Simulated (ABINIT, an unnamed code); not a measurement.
# A GW chain in ABINIT: PbI2 (P-3m1), part 2 of 3

How does a plane-wave GW calculation on PbI2 (P-3m1) run from the first input to the gap?

ABINIT 10.8.3; PBE and many-body steps on it, plane waves. Known limits of the many-body steps: not at the basis limit; no spin-orbit coupling; coarse k mesh.

So far. Step 2 (Ground state): The gap is direct, at (0.000, 0.000, 0.500).

## 3. Bands along the symmetry lines

Level of this step: DFT, PBE, plane waves, norm-conserving pseudopotentials (ABINIT).

The cheap functional maps the bands first; the places of the edges decide which points the dearer methods must see.

File run.abi:

```
acell 3*1.0 Angstrom
rprim 
  4.554999999978 0.000000000005 0.000000000000
  -2.277499999993 3.944745714217 0.000000000000
  0.000000000000 0.000000000000 6.977000000000
ntypat 2
znucl 82 53
natom 3
typat 1 2 2
xred 
  0.000000000000 0.000000000000 0.000000000000
  0.333333333333 0.666666666667 0.265000000000
  0.666666666667 0.333333333333 0.735000000000
pp_dirpath "pseudos"
pseudos "Pb.upf, I.upf"
ecut 34
iscf -2
irdden 1
kptopt 0
nkpt 75
kpt 
  0.00000000 0.00000000 0.00000000
  0.06250000 0.00000000 0.00000000
  0.12500000 0.00000000 0.00000000
  0.18750000 0.00000000 0.00000000
  0.25000000 0.00000000 0.00000000
  0.31250000 0.00000000 0.00000000
  0.37500000 0.00000000 0.00000000
  0.43750000 0.00000000 0.00000000
  0.50000000 0.00000000 0.00000000
  0.47916667 0.04166667 0.00000000
  0.45833333 0.08333333 0.00000000
  0.43750000 0.12500000 0.00000000
  0.41666666 0.16666666 0.00000000
  0.39583333 0.20833333 0.00000000
  0.37500000 0.25000000 0.00000000
  0.35416666 0.29166666 0.00000000
  0.33333333 0.33333333 0.00000000
  0.29166666 0.29166666 0.00000000
  0.25000000 0.25000000 0.00000000
  0.20833333 0.20833333 0.00000000
  0.16666666 0.16666666 0.00000000
  0.12500000 0.12500000 0.00000000
  0.08333333 0.08333333 0.00000000
  0.04166667 0.04166667 0.00000000
  0.00000000 0.00000000 0.00000000
  0.00000000 0.00000000 0.06250000
  0.00000000 0.00000000 0.12500000
  0.00000000 0.00000000 0.18750000
  0.00000000 0.00000000 0.25000000
  0.00000000 0.00000000 0.31250000
  0.00000000 0.00000000 0.37500000
  0.00000000 0.00000000 0.43750000
  0.00000000 0.00000000 0.50000000
  0.06250000 0.00000000 0.50000000
  0.12500000 0.00000000 0.50000000
  0.18750000 0.00000000 0.50000000
  0.25000000 0.00000000 0.50000000
  0.31250000 0.00000000 0.50000000
  0.37500000 0.00000000 0.50000000
  0.43750000 0.00000000 0.50000000
  0.50000000 0.00000000 0.50000000
  0.47916667 0.04166667 0.50000000
  0.45833333 0.08333333 0.50000000
  0.43750000 0.12500000 0.50000000
  0.41666666 0.16666666 0.50000000
  0.39583333 0.20833333 0.50000000
  0.37500000 0.25000000 0.50000000
  0.35416666 0.29166666 0.50000000
  0.33333333 0.33333333 0.50000000
  0.29166666 0.29166666 0.50000000
  0.25000000 0.25000000 0.50000000
  0.20833333 0.20833333 0.50000000
  0.16666666 0.16666666 0.50000000
  0.12500000 0.12500000 0.50000000
  0.08333333 0.08333333 0.50000000
  0.04166667 0.04166667 0.50000000
  0.00000000 0.00000000 0.50000000
  0.50000000 0.00000000 0.50000000
  0.50000000 0.00000000 0.43750000
  0.50000000 0.00000000 0.37500000
  0.50000000 0.00000000 0.31250000
  0.50000000 0.00000000 0.25000000
  0.50000000 0.00000000 0.18750000
  0.50000000 0.00000000 0.12500000
  0.50000000 0.00000000 0.06250000
  0.50000000 -0.00000000 0.00000000
  0.33333333 0.33333333 0.50000000
  0.33333333 0.33333333 0.43750000
  0.33333333 0.33333333 0.37500000
  0.33333333 0.33333333 0.31250000
  0.33333333 0.33333333 0.25000000
  0.33333333 0.33333333 0.18750000
  0.33333333 0.33333333 0.12500000
  0.33333333 0.33333333 0.06250000
  0.33333333 0.33333333 0.00000000
istwfk *1
nband 43
nbdbuf 2
tolwfr 1e-08
nstep 40
prtwf 0
prtvol 0
indata_prefix "in"
outdata_prefix "out"
tmpdata_prefix "tmp"
```

On the command line:

```console
OMP_NUM_THREADS=1 mpirun -n 4 abinit run.abi > log
```

Numbers of over 12 decimals in the logs are rounded to 6 here.

The program printed:

```text
.Version 10.8.3 of ABINIT. v10.8.2 released Aug 2026.

 Symmetries : space group P-3 m 1 (#164); Bravais hP (primitive hexag.)
[... echo of the input left out ...]
== DATASET  1 ==================================================================
-   mpi_nproc: 4, omp_nthreads: 1 (-1 if OMP is not activated)

--- !DatasetInfo
iteration_state: {dtset: 1, }
dimensions: {natom: 3, nkpt: 75, mband: 43, nsppol: 1, nspinor: 1, nspden: 1, mpw: 8051, }
cutoff_energies: {ecut:  34.0, pawecutdg:  -1.0, }
electrons: {nelect:   7.20000000E+01, charge:   0.00000000E+00, occopt:   1.00000000E+00, tsmear:   1.00000000E-02, }

 Real(R)+Recip(G) space primitive vectors, cartesian coordinates (Bohr,Bohr^-1):
 R(1)=  8.6077025  0.0000000  0.0000000  G(1)=  0.1161750  0.0670737  0.0000000
 R(2)= -4.3038513  7.4544890  0.0000000  G(2)=  0.0000000  0.1341474  0.0000000
 R(3)=  0.0000000  0.0000000 13.1846192  G(3)=  0.0000000  0.0000000  0.0758460
 Unit cell volume ucvol=  8.4600459E+02 bohr^3
 Angles (23,13,12)=  9.00000000E+01  9.00000000E+01  1.20000000E+02 degrees

 getcut: wavevector=  0.0000  0.0000  0.0000  ngfft=  48  48  72
         ecut(hartree)=     34.000   => boxcut(ratio)=   2.08046

--- Pseudopotential description ------------------------------------------------
- Pb Generated using ONCVPSP code by D. R. Hamann
- 82.00000  22.00000  220131                  znucl, zion, pspdat
12 -101130 3 -1 1692                          pspcod,pspxc,lmax,lloc,mmax
     nproj     2     2     2     1
  pspatm : epsatm=   27.21822286
         --- l  ekb(1:nproj) -->
             0   15.655587    1.914583
             1    7.187683    1.168328
             2    3.424574    0.432546
             3    9.337611
 pspatm: atomic psp has been read  and splines computed

- I Generated using ONCVPSP code by D. R. Hamann
- 53.00000  25.00000  220131                  znucl, zion, pspdat
12 -101130 3 -1 1188                          pspcod,pspxc,lmax,lloc,mmax
     nproj     2     2     2     2
  pspatm : epsatm=   25.72445091
         --- l  ekb(1:nproj) -->
[...]
pspatm: atomic psp has been read  and splines computed

--------------------------------------------------------------------------------

================================================================================
 prteigrs : about to open file out_EIG
 Non-SCF case, kpt    1 (  0.00000  0.00000  0.00000), residuals and eigenvalues=
  8.42E-09  7.67E-09  6.80E-09  2.50E-09  5.55E-09  3.16E-09  7.14E-09  3.06E-09
  5.74E-09  5.17E-09  3.42E-09  6.36E-09  6.52E-09  3.13E-09  4.22E-09  2.12E-09
  3.15E-09  1.76E-09  3.07E-09  6.95E-09  1.49E-09  8.28E-09  6.11E-09  8.71E-09
[...]
-6.2912E+00 -6.2912E+00 -4.9632E+00 -4.3328E+00 -4.3328E+00 -4.3327E+00
 -4.3327E+00 -4.3327E+00 -4.3327E+00 -2.8205E+00 -2.8204E+00 -2.8204E+00
 -1.4620E+00 -1.4620E+00 -1.4620E+00 -1.4610E+00 -1.4610E+00 -1.4605E+00
[...]
4.3991E-01
 Non-SCF case, kpt    3 (  0.12500  0.00000  0.00000), residuals and eigenvalues=
[...]
4.4198E-01
[...]
Non-SCF case, kpt   74 (  0.33333  0.33333  0.06250), residuals and eigenvalues=
[...]
4.8474E-01
 Non-SCF case, kpt   75 (  0.33333  0.33333  0.00000), residuals and eigenvalues=
[...]
5.3294E-02  5.3294E-02  6.0739E-02  8.6482E-02  8.6482E-02  1.2048E-01
  3.0444E-01  3.0444E-01  3.1484E-01  3.8340E-01  4.1121E-01  4.1121E-01
  4.8421E-01

--- !ResultsGS
iteration_state: {dtset: 1, }
comment   : Summary of ground state results
lattice_vectors:
- [  8.6077025,   0.0000000,   0.0000000, ]
- [ -4.3038513,   7.4544890,   0.0000000, ]
- [  0.0000000,   0.0000000,  13.1846192, ]
lattice_lengths: [   8.60770,    8.60770,   13.18462, ]
lattice_angles: [ 90.000,  90.000, 120.000, ] # degrees, (23, 13, 12)
lattice_volume:   8.4600459E+02
convergence: {deltae:  0.000E+00, res2:  0.000E+00, residm:  9.999E-09, diffor:  0.000E+00, }
etotal    :  -8.34905228E+02
entropy   :   0.00000000E+00
fermie    :   1.45798531E-01
cartesian_stress_tensor: null
pressure_GPa: null
xred      :
- [  0.0000E+00,   0.0000E+00,   0.0000E+00, Pb]
- [  3.3333E-01,   6.6667E-01,   2.6500E-01,  I]
- [  6.6667E-01,   3.3333E-01,   7.3500E-01,  I]
cartesian_forces: null
force_length_stats: {min: null, max: null, mean: null, }

 Integrated electronic density in atomic spheres:
 ------------------------------------------------
 Atom  Sphere_radius  Integrated_density
[...]
================================================================================

 ----iterations are completed or convergence reached----

 Mean square residual over all n,k,spin=   49.741E-10; max=  99.993E-10
 reduced coordinates (array xred) for    3 atoms
[...]
cartesian coordinates (angstrom) at end:
    1      0.000000     0.000000     0.000000
    2     -2.67e-12     2.629830     1.848905
    3      2.277500     1.314915     5.128095
 length scales=  1.889726125908  1.889726125908  1.889726125908 bohr
              =  1.000000000000  1.000000000000  1.000000000000 angstroms
 prteigrs : about to open file out_EIG
 Eigenvalues (hartree) for nkpt=  75  k points:
 kpt#   1, nband= 43, wtk=  1.00000, kpt=  0.0000  0.0000  0.0000 (reduced coord)
[...]
kpt#   2, nband= 43, wtk=  1.00000, kpt=  0.0625  0.0000  0.0000 (reduced coord)
[...]
kpt#   3, nband= 43, wtk=  1.00000, kpt=  0.1250  0.0000  0.0000 (reduced coord)
[...]
kpt#  74, nband= 43, wtk=  1.00000, kpt=  0.3333  0.3333  0.0625 (reduced coord)
[...]
0.41194    0.41194    0.48474
 kpt#  75, nband= 43, wtk=  1.00000, kpt=  0.3333  0.3333  0.0000 (reduced coord)
[...]
-0.44567   -0.44567   -0.44558   -0.27394   -0.27394   -0.12938    0.05329    0.05329
   0.06074    0.08648    0.08648    0.12048    0.30444    0.30444    0.31484    0.38340
   0.41121    0.41121    0.48421

== END DATASET(S) ==============================================================
================================================================================

 -outvars: echo values of variables after computation  --------
            nband          43
             nkpt          75
          spgroup         164
 [... the other variables as echoed above ...]

 Calculation completed.
```

This step gave:

* gap: 2.233 eV
* k of the valence top: 0, 0, 0.5
* k of the conduction bottom: 0, 0, 0.5
* least direct gap: 2.233 eV

The gap is 2.233 eV, as in the run before at this level.

The electronic bands at the labelled points (eV, zero at the top of the highest filled band):

| point | band 33 | band 34 | band 35 | band 36 | band 37 | band 38 | band 39 | band 40 |
| --- | --- | --- | --- | --- | --- | --- | --- | --- |
| Γ | -1.02 | -0.93 | -0.93 | -0.71 | 2.48 | 3.38 | 3.38 | 6.42 |
| halfway | -1.71 | -0.76 | -0.73 | -0.23 | 2.85 | 3.65 | 3.75 | 5.90 |
| M | -2.09 | -1.56 | -0.78 | -0.38 | 2.89 | 3.72 | 4.76 | 5.13 |
| halfway | -2.29 | -1.50 | -1.30 | -0.50 | 3.61 | 3.98 | 4.69 | 5.60 |
| K | -2.31 | -1.61 | -1.61 | -0.69 | 4.32 | 4.32 | 4.60 | 6.47 |
| halfway | -1.38 | -1.31 | -0.73 | -0.27 | 3.35 | 3.54 | 3.87 | 6.18 |
| Γ | -1.02 | -0.93 | -0.93 | -0.71 | 2.48 | 3.38 | 3.38 | 6.42 |
| halfway | -1.11 | -0.82 | -0.82 | -0.27 | 2.36 | 3.28 | 3.28 | 6.56 |
| A | -1.16 | -0.76 | -0.76 | 0.00 | 2.23 | 3.19 | 3.19 | 6.47 |
| halfway | -1.54 | -1.35 | -0.97 | -0.44 | 3.17 | 3.79 | 4.03 | 6.12 |
| L | -1.73 | -1.34 | -1.14 | -0.66 | 3.25 | 3.77 | 4.17 | 5.85 |
| halfway | -2.20 | -0.93 | -0.85 | -0.39 | 3.39 | 3.70 | 3.99 | 6.40 |
| H | -2.66 | -0.77 | -0.77 | -0.08 | 3.39 | 3.39 | 4.19 | 7.10 |
| halfway | -1.77 | -1.18 | -1.07 | -0.21 | 3.19 | 3.89 | 4.07 | 6.21 |
| A | -1.16 | -0.76 | -0.76 | 0.00 | 2.23 | 3.19 | 3.19 | 6.47 |
| jump to L | -1.73 | -1.34 | -1.14 | -0.66 | 3.25 | 3.77 | 4.17 | 5.85 |
| halfway | -2.00 | -1.13 | -0.95 | -0.73 | 3.12 | 3.94 | 4.19 | 5.47 |
| M | -2.09 | -1.56 | -0.78 | -0.38 | 2.89 | 3.72 | 4.76 | 5.13 |
| jump to H | -2.66 | -0.77 | -0.77 | -0.08 | 3.39 | 3.39 | 4.19 | 7.10 |
| halfway | -2.51 | -1.16 | -1.16 | -0.37 | 3.84 | 3.84 | 4.40 | 6.70 |
| K | -2.31 | -1.61 | -1.61 | -0.69 | 4.32 | 4.32 | 4.60 | 6.47 |

## 4. Empty states on the mesh, 3×3×2 mesh, 261 bands

The sums over transitions need many empty states on a uniform mesh; this step solves for them.

File run.abi:

```
acell 3*1.0 Angstrom
rprim 
  4.554999999978 0.000000000005 0.000000000000
  -2.277499999993 3.944745714217 0.000000000000
  0.000000000000 0.000000000000 6.977000000000
ntypat 2
znucl 82 53
natom 3
typat 1 2 2
xred 
  0.000000000000 0.000000000000 0.000000000000
  0.333333333333 0.666666666667 0.265000000000
  0.666666666667 0.333333333333 0.735000000000
pp_dirpath "pseudos"
pseudos "Pb.upf, I.upf"
ecut 34
ngkpt 3 3 2
nshiftk 1
shiftk 0 0 0
kptopt 1
chksymbreak 0
iscf -2
irdden 1
istwfk *1
nband 261
nbdbuf 22
tolwfr 1e-09
nstep 60
prtvol 0
indata_prefix "in"
outdata_prefix "out"
tmpdata_prefix "tmp"
```

The program printed:

```text
.Version 10.8.3 of ABINIT. v10.8.2 released Aug 2026.

 Symmetries : space group P-3 m 1 (#164); Bravais hP (primitive hexag.)
[... echo of the input left out ...]
== DATASET  1 ==================================================================
-   mpi_nproc: 4, omp_nthreads: 1 (-1 if OMP is not activated)

--- !DatasetInfo
iteration_state: {dtset: 1, }
dimensions: {natom: 3, nkpt: 6, mband: 261, nsppol: 1, nspinor: 1, nspden: 1, mpw: 8051, }
cutoff_energies: {ecut:  34.0, pawecutdg:  -1.0, }
electrons: {nelect:   7.20000000E+01, charge:   0.00000000E+00, occopt:   1.00000000E+00, tsmear:   1.00000000E-02, }

 Real(R)+Recip(G) space primitive vectors, cartesian coordinates (Bohr,Bohr^-1):
 R(1)=  8.6077025  0.0000000  0.0000000  G(1)=  0.1161750  0.0670737  0.0000000
 R(2)= -4.3038513  7.4544890  0.0000000  G(2)=  0.0000000  0.1341474  0.0000000
 R(3)=  0.0000000  0.0000000 13.1846192  G(3)=  0.0000000  0.0000000  0.0758460
 Unit cell volume ucvol=  8.4600459E+02 bohr^3
 Angles (23,13,12)=  9.00000000E+01  9.00000000E+01  1.20000000E+02 degrees

 getcut: wavevector=  0.0000  0.0000  0.0000  ngfft=  48  48  72
         ecut(hartree)=     34.000   => boxcut(ratio)=   2.08046

--- Pseudopotential description ------------------------------------------------
- Pb Generated using ONCVPSP code by D. R. Hamann
- 82.00000  22.00000  220131                  znucl, zion, pspdat
12 -101130 3 -1 1692                          pspcod,pspxc,lmax,lloc,mmax
     nproj     2     2     2     1
  pspatm : epsatm=   27.21822286
         --- l  ekb(1:nproj) -->
             0   15.655587    1.914583
             1    7.187683    1.168328
             2    3.424574    0.432546
             3    9.337611
 pspatm: atomic psp has been read  and splines computed

- I Generated using ONCVPSP code by D. R. Hamann
- 53.00000  25.00000  220131                  znucl, zion, pspdat
12 -101130 3 -1 1188                          pspcod,pspxc,lmax,lloc,mmax
     nproj     2     2     2     2
  pspatm : epsatm=   25.72445091
         --- l  ekb(1:nproj) -->
[...]
pspatm: atomic psp has been read  and splines computed

--------------------------------------------------------------------------------

================================================================================
 prteigrs : about to open file out_EIG
 Non-SCF case, kpt    1 (  0.00000  0.00000  0.00000), residuals and eigenvalues=
  9.36E-10  8.62E-10  9.69E-10  1.19E-10  9.32E-10  1.96E-10  7.31E-10  1.95E-10
  8.16E-10  3.26E-10  2.65E-10  2.82E-10  9.31E-10  6.50E-11  8.40E-10  7.11E-11
  8.30E-10  6.30E-11  5.26E-11  7.89E-10  7.39E-11  8.09E-10  4.50E-10  5.67E-10
[...]
2.67E-05  3.44E-04  2.46E-04  2.91E-05  1.68E-04
 -6.2912E+00 -6.2912E+00 -4.9632E+00 -4.3328E+00 -4.3328E+00 -4.3327E+00
 -4.3327E+00 -4.3327E+00 -4.3327E+00 -2.8205E+00 -2.8204E+00 -2.8204E+00
 -1.4620E+00 -1.4620E+00 -1.4620E+00 -1.4610E+00 -1.4610E+00 -1.4605E+00
[...]
2.9007E+00  2.9007E+00  2.9059E+00  2.9138E+00  2.9181E+00  2.9181E+00
  2.9368E+00  2.9368E+00  2.9415E+00  2.9562E+00  2.9562E+00  2.9780E+00
[...]
prteigrs : prtvol=0 or 1, do not print more k-points.

--- !ResultsGS
iteration_state: {dtset: 1, }
comment   : Summary of ground state results
lattice_vectors:
- [  8.6077025,   0.0000000,   0.0000000, ]
- [ -4.3038513,   7.4544890,   0.0000000, ]
- [  0.0000000,   0.0000000,  13.1846192, ]
lattice_lengths: [   8.60770,    8.60770,   13.18462, ]
lattice_angles: [ 90.000,  90.000, 120.000, ] # degrees, (23, 13, 12)
lattice_volume:   8.4600459E+02
convergence: {deltae:  0.000E+00, res2:  0.000E+00, residm:  9.987E-10, diffor:  0.000E+00, }
etotal    :  -8.34905228E+02
entropy   :   0.00000000E+00
fermie    :   1.45798531E-01
cartesian_stress_tensor: null
pressure_GPa: null
xred      :
- [  0.0000E+00,   0.0000E+00,   0.0000E+00, Pb]
- [  3.3333E-01,   6.6667E-01,   2.6500E-01,  I]
- [  6.6667E-01,   3.3333E-01,   7.3500E-01,  I]
cartesian_forces: null
force_length_stats: {min: null, max: null, mean: null, }

 Integrated electronic density in atomic spheres:
 ------------------------------------------------
 Atom  Sphere_radius  Integrated_density
[...]
================================================================================

 ----iterations are completed or convergence reached----

 Mean square residual over all n,k,spin=   40.471E-11; max=  99.874E-11
 reduced coordinates (array xred) for    3 atoms
[...]
0.333333333333      0.666666666667      0.265000000000
       0.666666666667      0.333333333333      0.735000000000

 cartesian coordinates (angstrom) at end:
    1      0.000000     0.000000     0.000000
    2     -2.67e-12     2.629830     1.848905
    3      2.277500     1.314915     5.128095
 length scales=  1.889726125908  1.889726125908  1.889726125908 bohr
              =  1.000000000000  1.000000000000  1.000000000000 angstroms
 prteigrs : about to open file out_EIG
 Eigenvalues (hartree) for nkpt=   6  k points:
 kpt#   1, nband=261, wtk=  0.05556, kpt=  0.0000  0.0000  0.0000 (reduced coord)
[...]
2.87788    2.88647    2.88647    2.88998    2.88998    2.89608    2.90066    2.90066
   2.90588    2.91380    2.91809    2.91809    2.93682    2.93682    2.94145    2.95622
   2.95625    2.97800    2.99049    3.00335    3.00498
 prteigrs : prtvol=0 or 1, do not print more k-points.

== END DATASET(S) ==============================================================
================================================================================

 -outvars: echo values of variables after computation  --------
            nband         261
             nkpt           6
          spgroup         164
 [... the other variables as echoed above ...]

 Calculation completed.
```

This step gave:

- gap: 2.233 eV
- k of the valence top: 0, 0, 0.5
- k of the conduction bottom: 0, 0, 0.5
- least direct gap: 2.233 eV
- k points computed: 6
- lowest point of the top converged band, above the valence top: 71.2421 eV

On this mesh the gap is 2.233 eV.

(Continued in part 3 of 3.)

[Paths, hosts, dates, memory and timing lines, banners, echoed tables and standing remarks are left out of the program output.]

[Logs are printed without paths, hosts, clocks, repeated set-up lines and the standing remarks that a program may print on its own settings, such as how far it seeks lower states.]

[Runs of the session that timed out or met a known fault of the program may be left out.]

[Hosts, paths, dates, database ids (printed as entryN), source tags and the programs' standing remarks are cut or masked in the printed files.]

[G0W0 gaps are taken among the corrected bands and points alone; a level outside them can change the order at an edge.]

[Where the unnamed code stands beside ABINIT at settings called matched, ABINIT's density can come from a denser mesh and the files from another edition; pairs whose starting gaps differed by over 0.03 eV were left out, so agreement reads better than it is.]
